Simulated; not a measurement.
# MgO (Periclase, Fm-3m) under biaxial strain in the (001) plane, part 2 of 3

Aim: how do the optical modes of MgO (Periclase, Fm-3m) shift and split under this strain?

DFT PBEsol, scalar-relativistic, plane waves, PAW; PAW set soft_1.

So far. Step 3 (Tight relaxation): The forces vanish by symmetry and the pressure is -0.005 GPa, within the tolerances set. The cell now holds 9.36 Å³/atom.

The database entry behind the starting cell differs from later determinations by our own check (about 0.1 % long), so it need not match the best structure at ambient conditions.

## 4. Modes at rest

The modes at rest are the reference of the series, and the response to a field gives the dielectric tensor and the Born charges.

File input.yaml:

```yaml
crystal:
  lattice:
    - [0.0, 2.1074832132, 2.1074832132]
    - [2.1074832132, 0.0, 2.1074832132]
    - [2.1074832132, 2.1074832132, 0.0]
  atoms:
    - { symbol: O, position: [0.5, 0.5, 0.5] }
    - { symbol: Mg, position: [0.0, 0.0, 0.0] }
kpoints:
  mp_grid: { grid: [12, 12, 12] }
hamiltonian:
  xc: pbesol
  pseudopotentials: { kind: paw, paw: { folder: soft_1 }, xc_functional: pbe }
scf:
  occupations: { method: fixed }
output:
  eigenvalues: true
phonons:
  method: dfpt
  dielectric: true
  rigid_motions: translations
```

Run with:

```bash
$ dft run input.yaml --threads 4 --pin off --max-ram 10240MiB --backend cpu --events-out ev --progress --plain --runs-dir out
```

Numbers of over 12 decimals in the logs are rounded to 6 here.

Log:

```text
[...]
Crystal: 2 atoms, lattice volume = 18.721 Å³
Basis set: ecut = 420 eV, 339 PW (Γ), exchange–correlation on 40×40×40 points (8 copies of the dense FFT grid, shifted against one another)
Bands: 12, of which v1, the nominal top of the filled ones, is band 8 counted from 1 (7 counted from 0)
Symmetry: 48 space group operations
k-points: 163 of 1728 (irreducible under 8 space group operations, time reversal used)
[...]
SCF iter   1: F=—  HF=-2475.879365 eV  |F-HF|=—  |Δ(HF+E_count)|=         —  Δρ=7.14e-2  dr2=4.76e-1  ethr=3.10e-3  ⟨swp⟩=4.5  Hψ=10536  notcnv=0  defer=199
[...]
SCF iter   8: F=-2475.874240 eV  HF=-2475.874240 eV  |F-HF|=4.55e-12  |Δ(HF+E_count)|=  5.08e-10  Δρ=2.12e-7  dr2=4.35e-12  ethr=1.00e-12  ⟨swp⟩=7.0  Hψ=10568  notcnv=0
SCF 1 converged in 8 iterations: F = -2475.874240 eV  dr2 = 4.35e-12
[...]
NSCF: frozen V_eff on 1 k-points
DFPT response loops at Γ: preconditioner auto → none (the input reference at scf.mixing.eps_inf says where Resta's filter doesn't serve); β = 0.50; Broyden in place of MSR1
SCF converged after 8 iterations
Free energy (F): -2475.874240 eV
[...]
Internal energy: -2475.874240 eV  (E = F + TS)
E sigma→0 (E₀):  -2475.874240 eV
Fermi energy:    7.908777 eV
[...]
--- Band table (eV; the first three rows and the last of 163) ---
  k-point 0: bands = [... 4 lower, -9.2709, 7.9088, 7.9088, 7.9088, 12.5291, 23.5484, 23.5484, 23.5484]
  k-point 1: bands = [... 4 lower, -9.1933, 7.4306, 7.8612, 7.8612, 12.9889, 22.5704, 23.7171, 23.7171]
  k-point 2: bands = [... 4 lower, -8.9740, 6.3821, 7.7341, 7.7341, 13.9557, 21.1950, 24.1167, 24.1167]
  k-point 162: bands = [... 4 lower, -7.6378, 4.9361, 4.9361, 6.1251, 19.3973, 19.3973, 19.9585, 23.2874]
--- Phonons (Γ-DFPT): 2 representative perturbations + reference, on 163 of 1728 k-points (Σ response iterations 7) ---
  k mesh reduced under 8 symmetry operations, with k and −k counted as one. Each operation leaves every solved perturbation unchanged. A smaller set is not considered because the run solves the response to a homogeneous field
  ASR residual: 1.483e-4 → 0.000e0 eV/Å²; symmetrization residual: 1.900e-6 eV/Å²
  ASR residual per site (eV/Å²): 1.48e-4 9.83e-5
  Γ frequencies (cm⁻¹): 0.00 0.00 0.00 387.15 387.15 387.15
  ε∞ (high-frequency dielectric tensor):
        3.245086    -0.000000     0.000000
        0.000000     3.245086    -0.000000
        0.000000     0.000000     3.245086
  ε⁰ (static dielectric tensor: ions relaxed, cell fixed):
       10.374485     0.000000     0.000000
        0.000000    10.374485     0.000000
       -0.000000     0.000000    10.374485
  ε⁰ − ε∞ (ionic part):
        7.129399     0.000000    -0.000000
        0.000000     7.129399     0.000000
       -0.000000     0.000000     7.129399
  softest optical mode at Γ: 387.15 cm⁻¹; the repairs (sum rule, projections) moved no ω² at Γ by more than (1.65 cm⁻¹)²
  Born effective charges Z* (e; rows j = field, columns β = displacement):
    site 0:
        -1.98049   -0.00000    0.00000
        -0.00000   -1.98049   -0.00000
         0.00000    0.00000   -1.98049
    site 1:
         1.98049    0.00000   -0.00000
         0.00000    1.98049    0.00000
         0.00000   -0.00000    1.98049
  Z* charge neutrality: 8.726e-6 e pre-enforcement
  k-mesh period / interband length: 35.8 Å / 1.48 Å = 24.20 at k = (0.0000, 0.0000, 0.0000), direct gap 4.620 eV — 14 or more, which is no proof of convergence
  optical modes at Γ without the LO–TO term, one row a degenerate level:
      ω (cm⁻¹)  modes    IR ((D/Å)²/amu)
        387.15      3            28.1378
  optical modes at Γ + LO–TO along q̂ = [1.0000, 0.0000, 0.0000]:
      ω (cm⁻¹)  modes    IR ((D/Å)²/amu)
        387.15      2            18.7585
        692.22      1             9.3793
  optical modes at Γ + LO–TO along q̂ = [0.0000, 1.0000, 0.0000]:
      ω (cm⁻¹)  modes    IR ((D/Å)²/amu)
        387.15      2            18.7585
        692.22      1             9.3793
  optical modes at Γ + LO–TO along q̂ = [0.0000, 0.0000, 1.0000]:
      ω (cm⁻¹)  modes    IR ((D/Å)²/amu)
        387.15      2            18.7585
        692.22      1             9.3793
```

The job ended after 4.6 s (4 threads of Arm Neoverse V1, shared host; peak memory 0.39 GiB; 16 s of CPU time).

In the SCF lines HF is the Harris–Foulkes energy and dr2 the Hartree energy of the density residual, in eV; the loop may stop once dr2 is under the threshold and the program's other checks hold. Hψ counts applications of the Hamiltonian.

Numbers from this step:

```yaml
sum_rule_residual_before_enforcement: 1.48e-4 eV/Å²
miss_of_the_charge_sum_rule: 8.73e-6 e
point_group: m-3m
highest_optical_mode_at_the_zone_centre_no_lo_to_term: 387.1 cm⁻¹
lowest_optical_zone_centre_mode: 387.1 cm⁻¹
mean_high_frequency_dielectric_constant: 3.245
largest_born_charge_third_of_the_trace: -1.980 e
mean_static_dielectric_constant: 10.37
top_of_the_zone_centre_spectrum_with_the_field: 692.2 cm⁻¹
```

Without the LO-TO term. Patterns of degenerate modes are one choice out of their space. The modes at Γ (shares of kinetic energy by element, %):

| mode | frequency (cm⁻¹) | symmetry | O % | Mg % |
| --- | --- | --- | --- | --- |
| 1 | 0.0 | acoustic | 40 | 60 |
| 2 | 0.0 | acoustic | 40 | 60 |
| 3 | 0.0 | acoustic | 40 | 60 |
| 4 | 387.1 | T1u | 60 | 40 |
| 5 | 387.1 | T1u | 60 | 40 |
| 6 | 387.1 | T1u | 60 | 40 |

Displacements in mode 6 (387.1 cm⁻¹), the largest set to 1:
```
O1   0.00  0.00  1.00
Mg2  0.00  0.00 -0.66
```

Optical modes at the zone centre, without and with the macroscopic field of the longitudinal modes; each column is sorted by frequency, so a row need not hold one and the same mode. Modes with and without the field, by row:

| rank among optical modes | no field (cm⁻¹) | q along (1, 0, 0) (cm⁻¹) |
| --- | --- | --- |
| 1 | 387.1 | 387.1 |
| 2 | 387.1 | 387.1 |
| 3 | 387.1 | 692.2 |

Born charge (rows field, columns displacement) (e), principal values of the symmetric part by kind of site:

| atom | atoms with these values | low | middle | high | mean |
| --- | --- | --- | --- | --- | --- |
| O1 | 1 | -1.98 | -1.98 | -1.98 | -1.98 |
| Mg2 | 1 | 1.98 | 1.98 | 1.98 | 1.98 |

In full for Mg2:

```
1.98 0.00 0.00
0.00 1.98 0.00
0.00 0.00 1.98
```

High-frequency dielectric tensor:

```
3.25 0.00 0.00
0.00 3.25 0.00
0.00 0.00 3.25
```

Static dielectric tensor (ions relaxed, fixed cell):

```
10.37  0.00  0.00
 0.00 10.37  0.00
 0.00  0.00 10.37
```

Transverse modes. Lines of the infrared spectrum (strongest = 100):

| position (cm⁻¹) | label | relative intensity |
| --- | --- | --- |
| 387 | T1u | 100 |

Before it was imposed, the acoustic sum rule was missed by 1.5e-4 eV/Å² and the charge sum rule by 8.7e-6 e. Small misses are needed for a sound result but don't prove that mesh and cutoff are converged. The lowest optical mode is real, 387 cm⁻¹.

## 5. A member of the series: biaxial strain of +4 % in the (001) plane

The cell takes a biaxial strain of +4 % in the (001) plane. The strained lengths are held, while the rest of the cell and the atoms relax.

input.yaml, the sections that differ from step 4:

```yaml
crystal:
  lattice:
    - [0.0, 2.1917825416, 2.0715216623]
    - [2.1917825416, 0.0, 2.0715216623]
    - [2.1917825416, 2.1917825416, 0.0]
  atoms:
    - { symbol: O, position: [0.5, 0.5, 0.5] }
    - { symbol: Mg, position: [0.0, 0.0, 0.0] }
  conventional_axes: [[-1, 1, 1], [1, -1, 1], [1, 1, -1]]
output:
  forces: true
  stress: true
  eigenvalues: true
relax:
  adjacent_minimum: "off"
  f_tol: 0.001
  max_steps: 60
  cell: { stress_tol: 0.01, fix: [a, b, gamma] }
# kpoints, hamiltonian, scf: as in step 4
# phonons: removed
```

Log:

```text
[...]
Crystal: 2 atoms, lattice volume = 19.903 Å³
Basis set: ecut = 420 eV, 371 PW (Γ), exchange–correlation on 48×48×48 points (8 copies of the dense FFT grid, shifted against one another)
Bands: 12, of which v1, the nominal top of the filled ones, is band 8 counted from 1 (7 counted from 0)
Symmetry: 16 space group operations
[...]
k-points: 163 of 1728
[...]
k-point 162: bands = [... 4 lower, -8.1725, 3.5001, 5.7919, 5.7919, 15.7156, 16.5346, 20.1355, 24.7700]
--- Relaxed structure (5 steps of the walk, 5 accepted, 2 SCFs on fresh bases) ---
[...]
cell:  # Å, volume = 19.7992 Å³
    - [0.0, 2.1917825416, 2.060740]
    - [2.1917825416, 0, 2.060740]
    - [2.1917825416, 2.1917825416, 0]
  atoms:
    - { symbol: O, position: [0.500000, 0.500000, 0.500000] }
    - { symbol: Mg, position: [0, 0, 0] }
[key lines of the parts left out:]
SCF converged after 5 iterations
Free energy (F): -2475.821916 eV
Fermi energy:    7.281241 eV
P = ⅓ Tr σ = -6.7715 GPa (-67.715 kbar)
```

The job ended after 4.9 s (4 threads; peak memory 0.31 GiB; 17 s of CPU time).

Relaxation path:

| step | energy less that of the first step (eV) | largest force component (eV/Å) | pressure (GPa) | volume (Å³) |
| --- | --- | --- | --- | --- |
| 1 | 0.0000 | 0.0000 | -7.61 | 19.90 |
| 2 | -0.0003 | 0.0000 | -7.37 | 19.87 |
| 3 | -0.0008 | 0.0000 | -6.75 | 19.80 |
| 4 | -0.0008 | 0.0000 | -6.77 | 19.80 |
| 5* | -0.0006 | 0.0000 | -6.79 | 19.80 |
| 6 | -0.0006 | 0.0000 | -6.77 | 19.80 |
| 7* | -0.0006 | 0.0000 | -6.77 | 19.80 |

Relaxation steps marked * repeat the geometry before them on a plane-wave basis chosen anew for their cell, so energy and pressure can jump there.

The run keeps the 16 symmetry operations that it works with, so distortions that break them were not tested.

| conventional cell, symmetrised | before | after | change |
| --- | --- | --- | --- |
| a (Å) | 3.100 | 3.100 | -0.0 % |
| b (Å) | 3.100 | 3.100 | -0.0 % |
| c (Å) | 4.143 | 4.121 | -0.5 % |
| volume (Å³/atom) | 9.95 | 9.90 | -0.5 % |

The relaxed structure:

```xyz
2
Lattice="0.0000 2.1918 2.0607 2.1918 0.0000 2.0607 2.1918 2.1918 0.0000" Properties=species:S:1:pos:R:3 pbc="T T T"
O     2.1918    2.1918    2.0607
Mg    0.0000    0.0000    0.0000
```

This step gave:

- pressure: -6.772 GPa
- gap on the k-mesh: 4.036 eV
- volume per atom: 9.900 Å³

The forces vanish by symmetry.

The cell shrank by 0.5 % in volume.

## 6. Modes of this member: biaxial strain of +4 % in the (001) plane

The zone-centre modes follow for biaxial strain of +4 % in the (001) plane, with the response to a field.

input.yaml, the sections that differ from step 5:

```yaml
crystal:
  lattice:
    - [0.0, 2.1917825416, 2.0607397926]
    - [2.1917825416, 0.0, 2.0607397926]
    - [2.1917825416, 2.1917825416, 0.0]
  atoms:
    - { symbol: O, position: [0.5, 0.5, 0.5] }
    - { symbol: Mg, position: [0.0, 0.0, 0.0] }
output:
  eigenvalues: true
phonons:
  method: dfpt
  dielectric: true
  rigid_motions: translations
# kpoints, hamiltonian, scf: as in step 5
# relax: removed
```

Log:

```text
[...]
Crystal: 2 atoms, lattice volume = 19.799 Å³
Basis set: ecut = 420 eV, 371 PW (Γ), exchange–correlation on 48×48×48 points (8 copies of the dense FFT grid, shifted against one another)
Bands: 12, of which v1, the nominal top of the filled ones, is band 8 counted from 1 (7 counted from 0)
Symmetry: 16 space group operations
k-points: 476 of 1728 (irreducible under 2 space group operations, time reversal used)
[...]
SCF iter   1: F=—  HF=-2475.841912 eV  |F-HF|=—  |Δ(HF+E_count)|=         —  Δρ=7.17e-2  dr2=5.09e-1  ethr=3.10e-3  ⟨swp⟩=4.5  Hψ=30942  notcnv=0  defer=562
[...]
SCF iter   8: F=-2475.821916 eV  HF=-2475.821916 eV  |F-HF|=1.82e-12  |Δ(HF+E_count)|=  2.00e-10  Δρ=1.28e-7  dr2=2.07e-12  ethr=1.00e-12  ⟨swp⟩=7.2  Hψ=30403  notcnv=0
SCF 1 converged in 8 iterations: F = -2475.821916 eV  dr2 = 2.07e-12
[...]
SCF converged after 8 iterations
Free energy (F): -2475.821916 eV
[...]
Internal energy: -2475.821916 eV  (E = F + TS)
E sigma→0 (E₀):  -2475.821916 eV
Fermi energy:    7.281243 eV
[...]
--- Band table (eV; the first three rows and the last of 476) ---
  k-point 0: bands = [... 4 lower, -9.6748, 7.1237, 7.2812, 7.2812, 11.3175, 22.4018, 22.4018, 23.0178]
  k-point 1: bands = [... 4 lower, -9.6046, 6.7411, 7.1560, 7.2293, 11.7831, 21.6115, 22.5407, 22.9866]
  k-point 2: bands = [... 4 lower, -9.4065, 5.7414, 7.0511, 7.0917, 12.7512, 20.2464, 22.8075, 23.3766]
  k-point 475: bands = [... 4 lower, -8.1725, 3.5001, 5.7919, 5.7919, 15.7156, 16.5346, 20.1355, 24.7700]
[...]
ASR residual: 1.003e-4 → 0.000e0 eV/Å²; symmetrization residual: 1.704e-6 eV/Å²
  ASR residual per site (eV/Å²): 1.00e-4 6.65e-5
  Γ frequencies (cm⁻¹): 0.00 0.00 0.00 264.65 264.65 470.42
  ε∞ (high-frequency dielectric tensor):
        3.368469     0.000000     0.000000
        0.000000     3.368469     0.000000
        0.000000     0.000000     3.217435
  ε⁰ (static dielectric tensor: ions relaxed, cell fixed):
       18.388022     0.000000     0.000000
        0.000000    18.388022     0.000000
        0.000000     0.000000     7.716132
  ε⁰ − ε∞ (ionic part):
       15.019553     0.000000     0.000000
        0.000000    15.019553     0.000000
        0.000000     0.000000     4.498696
[...]
Born effective charges Z* (e; rows j = field, columns β = displacement):
    site 0:
        -2.02088    0.00000    0.00000
         0.00000   -2.02088    0.00000
         0.00000    0.00000   -1.96592
    site 1:
         2.02088    0.00000    0.00000
         0.00000    2.02088    0.00000
         0.00000    0.00000    1.96592
  Z* charge neutrality: 1.627e-5 e pre-enforcement
[...]
optical modes at Γ without the LO–TO term, one row a degenerate level:
      ω (cm⁻¹)  modes    IR ((D/Å)²/amu)
        264.65      2            19.5313
        470.42      1             9.2417
  optical modes at Γ + LO–TO along q̂ = [1.0000, 0.0000, 0.0000]:
      ω (cm⁻¹)  modes    IR ((D/Å)²/amu)
        264.65      1             9.7657
        470.42      1             9.2417
        618.34      1             9.7657
  optical modes at Γ + LO–TO along q̂ = [0.0000, 1.0000, 0.0000]:
      ω (cm⁻¹)  modes    IR ((D/Å)²/amu)
        264.65      1             9.7657
        470.42      1             9.2417
        618.34      1             9.7657
  optical modes at Γ + LO–TO along q̂ = [0.0000, 0.0000, 1.0000]:
      ω (cm⁻¹)  modes    IR ((D/Å)²/amu)
        264.65      2            19.5313
        728.51      1             9.2417
```

Elapsed: 21 s, on 4 threads; peak memory 0.62 GiB; 78 s of CPU time.

Numbers from this step:

- sum-rule residual before enforcement: 1.00e-4 eV/Å²
- miss of the charge sum rule: 1.63e-5 e
- point group: 4/mmm
- highest optical mode at the zone centre (no LO-TO term): 470.4 cm⁻¹
- lowest optical zone-centre mode: 264.6 cm⁻¹
- mean high-frequency dielectric constant: 3.318
- largest Born charge (third of the trace): -2.003 e
- mean static dielectric constant: 14.83
- top of the zone-centre spectrum with the field: 728.5 cm⁻¹

Without the LO-TO term. Patterns of degenerate modes are one choice out of their space. The modes at Γ (shares of kinetic energy by element, %):

| mode | frequency (cm⁻¹) | symmetry | O % | Mg % |
| --- | --- | --- | --- | --- |
| 1 | 0.0 | acoustic | 40 | 60 |
| 2 | 0.0 | acoustic | 40 | 60 |
| 3 | 0.0 | acoustic | 40 | 60 |
| 4 | 264.6 | Eu | 60 | 40 |
| 5 | 264.6 | Eu | 60 | 40 |
| 6 | 470.4 | A2u | 60 | 40 |

Displacements in mode 5 (264.6 cm⁻¹), the largest set to 1:
```
O1   1.00  0.00  0.00
Mg2 -0.66  0.00  0.00
```

Displacements in mode 6 (470.4 cm⁻¹), the largest set to 1:
```
O1   0.00  0.00  1.00
Mg2  0.00  0.00 -0.66
```

Transverse modes. Infrared lines, with heights relative to the strongest:

| position (cm⁻¹) | label | relative intensity |
| --- | --- | --- |
| 265 | Eu | 100 |
| 470 | A2u | 47 |

Without the LO-TO term the lowest optical mode is real, 265 cm⁻¹, and the highest lies at 470.4 cm⁻¹.

For the mean high-frequency dielectric constant, step 4 gave 3.25; this run, with strain 4 %, gives 3.32 (+2 %).

## 7. A member of the series: biaxial strain of -4 % in the (001) plane

The cell takes a biaxial strain of -4 % in the (001) plane. The strained lengths are held, while the rest of the cell and the atoms relax.

input.yaml, the sections that differ from step 6:

```yaml
crystal:
  lattice:
    - [0.0, 2.0231838848, 2.1496093025]
    - [2.0231838848, 0.0, 2.1496093025]
    - [2.0231838848, 2.0231838848, 0.0]
  atoms:
    - { symbol: O, position: [0.5, 0.5, 0.5] }
    - { symbol: Mg, position: [0.0, 0.0, 0.0] }
  conventional_axes: [[-1, 1, 1], [1, -1, 1], [1, 1, -1]]
output:
  forces: true
  stress: true
  eigenvalues: true
relax:
  adjacent_minimum: "off"
  f_tol: 0.001
  max_steps: 60
  cell: { stress_tol: 0.01, fix: [a, b, gamma] }
# kpoints, hamiltonian, scf: as in step 6
# phonons: removed
```

Log:

```text
[...]
Crystal: 2 atoms, lattice volume = 17.598 Å³
Basis set: ecut = 420 eV, 339 PW (Γ), exchange–correlation on 40×40×40 points (8 copies of the dense FFT grid, shifted against one another)
Bands: 12, of which v1, the nominal top of the filled ones, is band 8 counted from 1 (7 counted from 0)
Symmetry: 16 space group operations
[...]
k-points: 163 of 1728
[...]
k-point 162: bands = [... 4 lower, -7.3015, 4.0989, 7.3717, 7.3717, 18.1001, 19.2095, 21.5287, 28.7909]
--- Relaxed structure (5 steps of the walk, 5 accepted, 2 SCFs on fresh bases) ---
[...]
cell:  # Å, volume = 17.7262 Å³
    - [0.0, 2.0231838848, 2.165281]
    - [2.0231838848, 0, 2.165281]
    - [2.0231838848, 2.0231838848, 0]
  atoms:
    - { symbol: O, position: [0.5, 0.5, 0.5] }
    - { symbol: Mg, position: [0, 0, 0] }
[key lines of the parts left out:]
SCF converged after 5 iterations
Free energy (F): -2475.802219 eV
Fermi energy:    8.658701 eV
P = ⅓ Tr σ = 11.2855 GPa (112.855 kbar)
```

The job ended after 4.6 s (4 threads; peak memory 0.3 GiB).

Step by step:

| step | energy less that of the first step (eV) | largest force component (eV/Å) | pressure (GPa) | volume (Å³) |
| --- | --- | --- | --- | --- |
| 1 | 0.0000 | 0.0000 | 12.42 | 17.60 |
| 2 | -0.0002 | 0.0000 | 12.13 | 17.63 |
| 3 | -0.0004 | 0.0000 | 11.32 | 17.72 |
| 4 | -0.0004 | 0.0000 | 11.29 | 17.72 |
| 5* | -0.0007 | 0.0000 | 11.33 | 17.72 |
| 6 | -0.0007 | 0.0000 | 11.29 | 17.73 |
| 7* | -0.0007 | 0.0000 | 11.29 | 17.73 |

Relaxation steps marked * repeat the geometry before them on a plane-wave basis chosen anew for their cell, so energy and pressure can jump there.

Forces are held to the 16 operations that the run works with; a distortion that breaks them can't arise in this run.

| conventional cell, symmetrised | before | after | change |
| --- | --- | --- | --- |
| a (Å) | 2.861 | 2.861 | +0.0 % |
| b (Å) | 2.861 | 2.861 | +0.0 % |
| c (Å) | 4.299 | 4.331 | +0.7 % |
| volume (Å³/atom) | 8.80 | 8.86 | +0.7 % |

Final coordinates:

```
O Mg
1.0
     0.00000    2.02318    2.16528
     2.02318    0.00000    2.16528
     2.02318    2.02318    0.00000
O Mg
1 1
Cartesian
  2.0232 2.0232 2.1653
  0.0000 0.0000 0.0000
```

Numbers from this step:

```
pressure          : 11.29 GPa
gap on the k-mesh : 5.055 eV
volume per atom   : 8.863 Å³
```

The forces vanish by symmetry.

[end of part 2 of 3]

[Logs are printed without paths, hosts, clocks, repeated set-up lines and the standing remarks that a program may print on its own settings, such as how far it seeks lower states.]

[Hosts, paths, dates, database ids (printed as entryN), source tags and the programs' standing remarks are cut or masked in the printed files.]
